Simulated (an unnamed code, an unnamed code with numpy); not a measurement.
## MgS (Niningerite): pressure against V/V0, fitted and tested on a withheld row

System: MgS (Niningerite), 1 Mg and 1 S in the cell, space group Fm-3m. Cell as run: a = 3.681, b = 3.681, c = 3.681 Å, angles 60.0, 60.0, 60.0°, 2 atoms. From the study “MgS (Niningerite): band edges against volume”.

Method: DFT r2SCAN, scalar-relativistic, plane waves, PAW; PAW set soft_1 (unnamed code). Settings shared by all rows: cutoff 500 eV, 6×6×6 k-mesh. A parabola through the 5 volumes nearest rest with the conduction minimum at X gives dE_g/dlnV = -2.14 eV at V/V0 = 1, and the pressures give a bulk modulus of 80 GPa there, so the gap moves by 27 meV/GPa. Semilocal functionals usually give gaps that are too small, and light masses that are too light along with them. Without spin–orbit coupling the valence top is threefold; the coupling would split off one band and change the heavy-hole masses.

Symmetry fixes shape and sites; hole masses are thermal values and scatter by a few per cent.

Results; the value marked ? is withheld:

| V/V0 | pressure (GPa) |
| --- | --- |
| 0.88 | 13.20 |
| 0.91 | ? |
| 0.94 | 5.60 |
| 0.96 | 3.54 |
| 0.98 | 1.68 |
| 1 | 0.00 |
| 1.02 | -1.52 |
| 1.04 | -2.89 |
| 1.06 | -4.13 |

**Question.** Fit the rows given and predict the pressure at V/V0 = 0.91.

**Law.** The bulk modulus is B = −dP/d ln V, and it changes with volume, so the pressure is fitted as a parabola in u = ln(V/0.98). In symbols, P = c0 + c1 u + c2 u², with pressure in GPa.

**Fit.** Least squares on 8 rows gives c0 = 1.6727, c1 = -87.6378 and c2 = 179.552.

| V/V0 | u | computed | fit | computed − fit |
| --- | --- | --- | --- | --- |
| 0.88 | -0.10763 | 13.20 | 13.185 | 0.015 |
| 0.94 | -0.041673 | 5.60 | 5.637 | -0.037 |
| 0.96 | -0.020619 | 3.54 | 3.556 | -0.016 |
| 0.98 | 0 | 1.68 | 1.673 | 0.007 |
| 1 | 0.020203 | 0.00 | -0.025 | 0.025 |
| 1.02 | 0.040005 | -1.52 | -1.546 | 0.026 |
| 1.04 | 0.059423 | -2.89 | -2.901 | 0.011 |
| 1.06 | 0.078472 | -4.13 | -4.099 | -0.031 |

At V = 0.98, where u = 0, the slope gives B = −dP/d ln V = 87.6 GPa. The fit crosses zero pressure at u = 0.0199, V = 0.9997.

**Prediction.** At V/V0 = 0.91, u = -0.074108, so the law predicts 9.153 GPa. The computed value is 9.10 GPa, 0.053 below the prediction (0.6 % of it). The row lies between fitted rows, so this is an interpolation. The miss is 2.3 times the rms residual of the fit, 0.023.

Wall times in the study that this comes from, which may hold more runs than are used here (unnamed code, r2SCAN, MgS, 2 atoms, k-mesh 6×6×6, cutoff 500 eV), all on 4 threads of Arm Neoverse V1, shared host:

| run | dense mesh | runs | wall time |
| --- | --- | --- | --- |
| SCF | – | 10 | 0.68 to 1.2 s each |
| cell relaxation | – | 2 | 1.7 s each |
| SCF, dense-mesh levels and bands, from a saved state | 14×14×14 | 9 | 1.7 to 1.8 s each |
| SCF and states at listed k-points, from a saved state | – | 9 | 1.4 to 1.6 s each |

Each time is that of one step. Some steps read the files of earlier runs, which need not all be listed here.

[Hosts, paths, dates, database ids (printed as entryN), source tags and the programs' standing remarks are cut or masked in the printed files.]
